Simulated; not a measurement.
# ZrO2 (P2_1/c): band gap by G0W0 on r2SCAN, part 3 of 3

Wanted: the gap of ZrO2 (P2_1/c) with a many-body correction, and the time that it takes.

r2SCAN, then G0W0 on it, plane waves, PAW. Known limits of the many-body steps: finite bands, screening cutoff and k mesh; no spin-orbit coupling in G0W0.

So far. Step 2 (The r2SCAN band structure): Over mesh and path the gap is 4.165 eV, from k = Γ to k = (-0.500, 0.000, 0.000). The least direct gap found is 4.235 eV, at k = (-0.500, 0.000, 0.000). Step 3 (G0W0 on the 4×4×4 mesh): Over 25 of 30 irreducible mesh points the G0W0 gap is 5.343 eV, from k = Γ to k = (-0.500, 0.000, 0.000). The r2SCAN gap of this run on the mesh is 4.165 eV. The two states that bound the G0W0 gap lie that far apart at the start, so the correction of the gap is 5.343 − 4.165 = +1.178 eV.

In doubt: masses and optical values from hybrid runs of this build are listed as unsure (in some of the runs), which bears on the screening that GW takes from such a start.

### Step 4. Spin-orbit coupling

This run has two-component orbitals with spin-orbit coupling.

This step: DFT, r2SCAN with spin-orbit coupling, plane waves, PAW.

input.yaml

```yaml
crystal:
  lattice:
    - [5.1487, 0.0, 0.0]
    - [0.0, 5.2023, 0.0]
    - [-0.8477618041, 0.0, 5.2551587544]
  atoms:
    - { symbol: Zr, position: [0.2762, 0.0397, 0.209] }
    - { symbol: Zr, position: [0.7238, 0.5397, 0.291] }
    - { symbol: Zr, position: [0.7238, 0.9603, 0.791] }
    - { symbol: Zr, position: [0.2762, 0.4603, 0.709] }
    - { symbol: O, position: [0.449, 0.7559, 0.4792] }
    - { symbol: O, position: [0.551, 0.2559, 0.0208] }
    - { symbol: O, position: [0.551, 0.2441, 0.5208] }
    - { symbol: O, position: [0.449, 0.7441, 0.9792] }
    - { symbol: O, position: [0.0694, 0.3315, 0.3463] }
    - { symbol: O, position: [0.9306, 0.8315, 0.1537] }
    - { symbol: O, position: [0.9306, 0.6685, 0.6537] }
    - { symbol: O, position: [0.0694, 0.1685, 0.8463] }
kpoints:
  mp_grid: { grid: [4, 4, 4] }
  band_path:
    path:
      - [0.0, 0.0, 0.0]
      - [0.0, 0.5, 0.0]
      - [0.0, 0.5, 0.5]
      - [0.0, 0.0, 0.5]
      - [-0.5, 0.0, 0.5]
      - [-0.5, 0.5, 0.5]
      - [-0.5, 0.5, 0.0]
      - [-0.5, 0.0, 0.0]
    npoints: 1
hamiltonian:
  xc: r2scan
scf:
  occupations: { method: fixed }
  n_extra_bands: 16
magnetization:
  noncollinear: true
  spin_orbit: true
output:
  eigenvalues: true
  forces: true
  stress: true
```

Started as:

```bash
dft run input.yaml --threads 3 --pin off --max-ram 92160MiB --backend cuda --events-out ev --progress --plain --runs-dir out --devices 1 --max-vram 13GiB
```

Numbers of over 12 decimals in the logs are rounded to 6 here.

Output:

```text
[...]
GPUs: using 1 of 1 available (devices: 1).
[...]
non-collinear run that drives no moment, with spin-orbit: no starting moment large enough to seed its density (crystal.atoms[].spin), no starting occupations that ask for one, no magnetisation constraint and no magnetic field, so the semilocal B_xc is pinned to zero
[...]
GPU FFT provider: cuFFT
GPU libraries: cuBLAS 13.8.2, cuFFT 12.4.0, cuSOLVER 12.3.4
Crystal: 12 atoms, lattice volume = 140.760 Å³
Basis set: ecut = 500 eV, 3617 PW (Γ), exchange–correlation on 160×160×160 points (64 copies of the dense FFT grid, shifted against one another)
Bands: 112, of which v1, the nominal top of the filled ones, is band 96 counted from 1 (95 counted from 0)
Symmetry: 4 space group operations + 4 with time reversal
[...]
k-points: 30 of 64
Projection manifold: j_resolved (fully-relativistic pseudo-atomic orbitals)
[...]
GPU buffer pool allocated for 64000 grid points (all kernels)
[...]
SCF iter   1: F=—  HF=-21332.175919 eV  |F-HF|=—  |Δ(HF+E_count)|=         —  Δρ=6.27e-2  dr2=5.66e0  dr2_τ=3.11e-1  dr2_m=0.00e0 (ungated)  ethr=3.10e-3  |M|=0.00e0 ∫|m|=0.00e0 μB  |m|>n=0.0e0 m-floor=0.0e0 τ_xc=0.0e0  β_m=0.30  ⟨swp⟩=3.3  Hψ=7239  notcnv=0  defer=330
[...]
spin=Noncollinear: Resta preconditioning applied to the charge; magnetization (m_x, m_y, m_z) channels mix plain (no charge-response kernel on spin).
[...]
site 10: m = (+0.0000, +0.0000, +0.0000) μB, |m| = 0.0000 μB  (R = 0.85 Å)
  site 11: m = (+0.0000, +0.0000, +0.0000) μB, |m| = 0.0000 μB  (R = 0.85 Å)
Free energy (F): -21332.574679 eV
[...]
Internal energy: -21332.574679 eV  (E = F + TS)
E sigma→0 (E₀):  -21332.574679 eV
Fermi energy:    10.196748 eV
[...]
--- Forces (eV/Å), atoms counted from 1 ---
  atom   1  Zr    -0.05345714     0.08999274     0.05583393
  atom   2  Zr     0.05345714     0.08999274    -0.05583393
  atom   3  Zr     0.05345714    -0.08999274    -0.05583393
  atom   4  Zr    -0.05345714    -0.08999274     0.05583393
  atom   5  O      0.00612917     0.10829591    -0.03522018
  atom   6  O     -0.00612917     0.10829591     0.03522018
  atom   7  O     -0.00612917    -0.10829591     0.03522018
  atom   8  O      0.00612917    -0.10829591    -0.03522018
  atom   9  O     -0.02877627    -0.00223041    -0.04392636
  atom  10  O      0.02877627    -0.00223041     0.04392636
  atom  11  O      0.02877627     0.00223041     0.04392636
  atom  12  O     -0.02877627     0.00223041    -0.04392636
  max |Σ_I F_I| component: 5.55e-17 eV/Å
--- Stress (GPa, compression-positive) ---
        1.223334       0.000000      -0.352359
        0.000000       1.779767       0.000000
       -0.352356       0.000000       1.228307
  P = ⅓ Tr σ = 1.4105 GPa (14.105 kbar)
--- Band table (eV; the first three rows and the last of 30) ---
  k-point 0: bands = [... 92 lower, 9.9734, 9.9734, 10.1967, 10.1967, 14.7246, 14.7246, 15.0996, 15.0996, ... 12 higher]
  k-point 1: bands = [... 92 lower, 9.8035, 9.8035, 9.9599, 9.9599, 14.7846, 14.7846, 15.1066, 15.1066, ... 12 higher]
  k-point 2: bands = [... 92 lower, 9.7308, 9.7308, 9.7308, 9.7308, 14.9364, 14.9364, 14.9364, 14.9364, ... 12 higher]
  k-point 29: bands = [... 92 lower, 9.4800, 9.4800, 9.5100, 9.5100, 14.7775, 14.7775, 14.7874, 14.7874, ... 12 higher]
[key lines of the parts left out:]
SCF converged after 9 iterations
Magnetization: |M| = 0.0000 μB,  M = (+0.0000, +0.0000, +0.0000) μB
```

Run time: 17 s. Hardware: 1 × NVIDIA H100 80GB HBM3 (shared by 6 runs) with 3 threads of AMD EPYC 7R13 (Zen 3), shared host; peak memory 1.3 GiB.

This step gave:

| Quantity | Value |
| --- | --- |
| pressure | 1.410 GPa |
| gap | 4.166 eV |
| valence top at | Γ |
| conduction bottom at | Y_2 |
| least direct gap | 4.235 eV |

Over mesh and listed points the gap is 4.166 eV, from k = Γ to k = (-0.500, 0.000, 0.000). The least direct gap found is 4.235 eV, at k = (-0.500, 0.000, 0.000). r2SCAN+SOC against r2SCAN: 4.166 − 4.165 = +0.001 eV, with the same mesh, set of files (read in its fully relativistic form for the spin-orbit run) and cutoff, and both edges at the same k points. The spin-orbit run sees mesh and listed points alone, so its gap is an upper bound: the coupling can move an edge off these points, and the change over the zone, its sign included where it is small, is not known.

### Step 5. The runs together

Each gap is the least one over the points named; times are wall times on shared hosts, not benchmarks. A G0W0 time includes the run's own self-consistent start. Runs with listed points see these and the mesh alone, so an edge that moves elsewhere is missed. Rows marked * are further runs, not shown as steps, whose inputs differ from the G0W0 step on the same start in the columns given; solver thresholds can differ too.

```
       level   mesh       files, cutoff    bands summed, screening                            points  gap (eV)  valence top       conduction bottom  least direct gap (eV)     time
      r2SCAN  4×4×4  soft_2 PAW, 500 eV                          -                     mesh and path     4.165            Γ  (-0.500, 0.000, 0.000)                  4.235     15 s
  r2SCAN+SOC  4×4×4  soft_2 PAW, 500 eV                          -            mesh and listed points     4.166            Γ  (-0.500, 0.000, 0.000)                  4.235     17 s
G0W0@r2SCAN*  4×4×4  soft_2 PAW, 500 eV                 174, 54 eV  25 of 30 irreducible mesh points     5.390            Γ  (-0.500, 0.000, 0.000)                  5.473     55 s
G0W0@r2SCAN*  4×4×4  soft_2 PAW, 500 eV                406, 108 eV  25 of 30 irreducible mesh points     5.255            Γ  (-0.500, 0.000, 0.000)                  5.337  1.8 min
 G0W0@r2SCAN  4×4×4  soft_2 PAW, 500 eV                819, 180 eV  25 of 30 irreducible mesh points     5.343            Γ  (-0.500, 0.000, 0.000)                  5.422  2.9 min
G0W0@r2SCAN*  2×2×2  soft_2 PAW, 500 eV                406, 108 eV     all 8 irreducible mesh points     5.253            Γ  (-0.500, 0.000, 0.000)                  5.336     25 s
G0W0@r2SCAN*  4×4×4  soft_2 PAW, 500 eV  819, 180 eV, plasmon pole  25 of 30 irreducible mesh points     5.286            Γ  (-0.500, 0.000, 0.000)                  5.369  6.5 min
```

Computed less measured, in eV, for the reports listed at the start; nothing is added to the computed values:

```csv
row,computed (eV),4.61 eV (2018),4.85 eV (2018)
"r2SCAN, gap",4.165,−0.445,−0.685
"r2SCAN+SOC, gap",4.166,−0.444,−0.684
"G0W0@r2SCAN, gap",5.343,+0.733,+0.493
"G0W0@r2SCAN, least direct gap",5.422,+0.812,+0.572
```

### Step 6. What came out

```yaml
r2scan_gap_over_mesh_and_path: 4.165 eV, from k = Γ to k = (-0.500, 0.000, 0.000)
g0w0_r2scan_gap_over_25_of_30_irreducible_mesh_points: 5.343 eV, from k = Γ to k = (-0.500, 0.000, 0.000)
r2scan_soc_gap_over_mesh_and_listed_points: 4.166 eV
gw_settings: 4×4×4 mesh, 771 empty bands, screening to 180 eV
known_limits: finite bands, screening cutoff and k mesh; no spin-orbit coupling in G0W0
```

Over 25 of 30 irreducible mesh points the G0W0 gap is 5.343 eV, from k = Γ to k = (-0.500, 0.000, 0.000). The r2SCAN gap of this run on the mesh is 4.165 eV. The two states that bound the G0W0 gap lie that far apart at the start, so the correction of the gap is 5.343 − 4.165 = +1.178 eV. The valence state moves by 9.775 − 10.196 = −0.421 eV and the conduction state by 15.118 − 14.362 = +0.756 eV, on the run's own scale; with 174 bands the edge states move by +0.086 and +1.310 eV, so the split between the edges depends on the bands and cutoff. Both edges that r2SCAN shows over mesh and path lie at k points where levels were corrected. Levels at other points were not corrected, so a lower G0W0 gap elsewhere in the zone is not ruled out. From 174 bands and 54 eV to 819 bands and 180 eV the gap moves by 5.343 − 5.390 = −0.047 eV (rung by rung 5.390, 5.255, 5.343 eV); bands and screening cutoff rise together, so their parts are not told apart. The gap turns back along the series (5.390, 5.255, 5.343 eV), so no line is drawn and the limit is not known. With the 2×2×2 mesh in place of the 4×4×4 mesh and all else as in the G0W0@r2SCAN row with 406 bands, the gap differs by 5.253 − 5.255 = −0.002 eV, and that of the start by 4.162 − 4.165 = −0.003 eV. With the plasmon pole model in place of the contour deformation model and all else as in the G0W0@r2SCAN row with 819 bands, the gap differs by 5.286 − 5.343 = −0.057 eV. G0W0 on other starts in this series, not shown as steps and not all at these settings: 5.767 eV on HSE06 (4×4×4, soft_2 PAW, 819 bands, 180 eV). r2SCAN+SOC against r2SCAN: 4.166 − 4.165 = +0.001 eV, with the same mesh, set of files (read in its fully relativistic form for the spin-orbit run) and cutoff, and both edges at the same k points. The spin-orbit run sees mesh and listed points alone, so its gap is an upper bound: the coupling can move an edge off these points, and the change over the zone, its sign included where it is small, is not known. What spin-orbit coupling does to the G0W0 levels was not computed, so no sum with the G0W0 gap is formed. Against experiment, G0W0@r2SCAN at 5.343 eV lies +0.733 eV from 4.61 eV (2018) and +0.493 eV from 4.85 eV (2018). The reports themselves run from 4.61 eV to 4.85 eV. The differences hold parts that these runs do not separate: finite bands, cutoffs and mesh, points of the zone that were not corrected, the start of G0W0, spin-orbit coupling missing from it, static nuclei, no electron-hole attraction, and what each experiment reads as the gap. How much each gives is not known from the steps shown. The G0W0 runs are scalar-relativistic. G0W0@r2SCAN runs of this series with other atomic data on the same mesh, not shown as steps, give 5.396 eV (hard PAW, 1050 eV, 1192 bands, screening to 234 eV); where bands and cutoffs differ too, the part of the files is not isolated.

[Paths, hosts, dates, memory and timing lines, banners, echoed tables and standing remarks are left out of the program output.]

[Logs are printed without paths, hosts, clocks, repeated set-up lines and the standing remarks that a program may print on its own settings, such as how far it seeks lower states.]

[Runs of the session that timed out or met a known fault of the program may be left out.]

[Cells called generated may have been cut or substituted from an entry of the Crystallography Open Database or the Materials Project.]

[Hosts, paths, dates, database ids (printed as entryN), source tags and the programs' standing remarks are cut or masked in the printed files.]

[Where an RPA ε∞ is given, it is that of the G0W0 mesh and is not shown converged in it. Names of k-points follow the symmetry that the program found, which can be lower than the space group named. Band edges on a path are those of the sampled points; other points can move an edge, and change direct to indirect where valleys lie close.]

[Hybrid gaps are those of their k-mesh and are not shown converged in it.]
